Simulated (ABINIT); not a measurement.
AlN (P6_3mc), treated twice.

The database entry behind the starting cell differs from later determinations by our own check (inner coordinate u about 0.002 short), so it need not match the best structure at ambient conditions.

Symmetry: P6_3mc, No. 186, hexagonal system. The conventional cell has a = 3.113 Å, b = 3.113 Å, c = 4.981 Å, α = 90.00°, β = 90.00°, γ = 120.00°. Nearest to Al lie 4 N at 1.89 Å. Nearest to N lie 4 Al at 1.89 Å. Farther neighbours and most contacts between anions are not listed.

```xyz
4
Lattice="3.1130 0.0000 0.0000 -1.5565 2.6959 0.0000 0.0000 0.0000 4.9810" Properties=species:S:1:pos:R:3 pbc="T T T"
Al    0.0000    1.7973    0.0000
Al    1.5565    0.8986    2.4905
N     0.0000    1.7973    1.8928
N     1.5565    0.8986    4.3833
```

The cell and positions come from the Crystallography Open Database and are kept as given unless a step says otherwise.

The first (ABINIT, G0W0 on LDA, norm-conserving files, 3×3×2 mesh, 58 bands, screening to 130.6 eV, Godby-Needs plasmon pole) moved the gap on the mesh from 4.26 eV to 5.60 eV.

Q: What gap does the second give (ABINIT, evGW on LDA, norm-conserving files, 3×3×2 mesh, 58 bands, screening to 130.6 eV, Godby-Needs plasmon pole, carried to self-consistency)?

6.25 eV, that is +0.65 eV from the first. Updating W too weakens the screening and widens the gap further.

The 3×3×2 mesh is coarse for this cell, which bears on the long-range parts of exchange and screening.

In the updated screening the q = 0 part is built from Kohn-Sham bands under a rigid shift, the other q from the quasiparticle levels.

Wall times in the study that this comes from, which may hold more runs than are used here (ABINIT, LDA, AlN, 4 atoms, cutoff 36 Ha), all on 4 MPI ranks of Arm Neoverse V2, shared host:

| run | k-mesh | bands | screening cutoff | frequencies | runs | wall time |
| --- | --- | --- | --- | --- | --- | --- |
| SCF | 6×6×4 | – | – | – | 1 | 7 s |
| states at fixed density | 3×3×2 | 62 | – | – | 1 | 8.2 s |
| screening | 3×3×2 | 58 | 4.8 Ha | plasmon pole | 1 | 3.9 s |
| G0W0 self-energy | 3×3×2 | 58 | 4.8 Ha | plasmon pole | 1 | 2.3 s |
| screening, one cycle | 3×3×2 | 58 | 4.8 Ha | plasmon pole | 6 | 2.8 to 3.1 s each |
| evGW self-energy, one cycle | 3×3×2 | 58 | 4.8 Ha | plasmon pole | 3 | 17 s each |

Each time is that of one step. Some steps read the files of earlier runs, which need not all be listed here.

[Paths, hosts, dates, memory and timing lines, banners, echoed tables and standing remarks are left out of the program output.]

[Logs are printed without paths, hosts, clocks, repeated set-up lines and the standing remarks that a program may print on its own settings, such as how far it seeks lower states.]

[Runs of the session that timed out or met a known fault of the program may be left out.]

[Hosts, paths, dates, database ids (printed as entryN), source tags and the programs' standing remarks are cut or masked in the printed files.]

[G0W0 gaps are taken among the corrected bands and points alone; a level outside them can change the order at an edge.]

[Where the unnamed code stands beside ABINIT at settings called matched, ABINIT's density can come from a denser mesh and the files from another edition; pairs whose starting gaps differed by over 0.03 eV were left out, so agreement reads better than it is.]
